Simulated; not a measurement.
## NbN (P6_3/mmc): heat capacity C_V against temperature, fitted and tested on a withheld row

System: NbN (P6_3/mmc), 2 Nb and 2 N in the cell. Cell as run: a = 2.959, b = 2.959, c = 5.507 Å, angles 90.0, 90.0, 120.0°, 4 atoms. From the study “NbN (P6_3/mmc): phonons and vibrational spectra”.

Method: DFT PBEsol, scalar-relativistic, plane waves, PAW. Settings shared by all rows: cutoff 420 eV, 21×21×10 k-mesh, 3×3×2 q-mesh, Methfessel-Paxton occupations, smearing width 0.2 eV. The program's warnings: phonon interpolation lacks quadrupole term. The q mesh stands for a supercell only 8.9 Å across, so branches between the solved wavevectors are rough. These are harmonic frequencies at zero temperature: anharmonic shifts, linewidths and thermal expansion are left out.

Harmonic thermodynamic functions per atom, from the density of states. Interpolated from a 3×3×2 q mesh, rough between the solved points.

Results; the value marked ? is withheld:

```tsv
temperature (K)	heat capacity C_V (J/mol-atom/K)
0	0.00
50	0.97
100	5.51
200	13.63
300	18.32
400	20.76
500	22.11
600	?
700	23.42
800	23.76
900	24.00
1000	24.17
```

What heat capacity C_V should the row at temperature = 600 K hold? Fit a suitable law to the other rows.

**Law.** At high temperature the harmonic heat capacity approaches 3R as C_V = 3R (1 − Θ²/20T²), a straight line in 1/T², with Θ the second-moment Debye temperature. Only rows above 0.85 × 3R are used. In symbols, C_V = c0 + c1 (10⁴/T²), with heat capacity C_V in J/mol-atom/K.

**Fit.** Least squares on 5 rows: the means are 0.0196758 for 10⁴/T² and 23.492 for the value; the sums about the means are Sxx = 5.7737e-4 and Sxy = -0.0395101. So c1 = Sxy/Sxx = -68.4317 and c0 = 23.492 − c1 × 0.0196758 = 24.8384.

```tsv
temperature (K)	10⁴/T²	computed	fit	computed − fit
500	0.04	22.11	22.101	0.009
700	0.020408	23.42	23.442	-0.022
800	0.015625	23.76	23.769	-0.009
900	0.012346	24.00	23.994	0.006
1000	0.01	24.17	24.154	0.016
```

The intercept, 24.84, stands against 3R = 24.94 J/(mol K). From the slope, Θ = √(−20 × 10⁴ c1 / c0) = 742 K. The 1/T⁴ term that the line leaves out flattens the slope, so this Θ is somewhat low.

**Prediction.** At temperature = 600 K, 10⁴/T² = 0.027778, so the law predicts 22.938 J/mol-atom/K. The computed value is 22.91 J/mol-atom/K, 0.028 below the prediction (0.1 % of it). The row lies between fitted rows, so this is an interpolation. The miss is 2 times the rms residual of the fit, 0.014.

The run (DFPT phonons, PBEsol, NbN, 4 atoms, k-mesh 21×21×10, cutoff 420 eV, q-mesh 3×3×2) took 6.7 min on 8 threads of Arm Neoverse V2, shared host.

[Logs are printed without paths, hosts, clocks, repeated set-up lines and the standing remarks that a program may print on its own settings, such as how far it seeks lower states.]

[Hosts, paths, dates, database ids (printed as entryN), source tags and the programs' standing remarks are cut or masked in the printed files.]
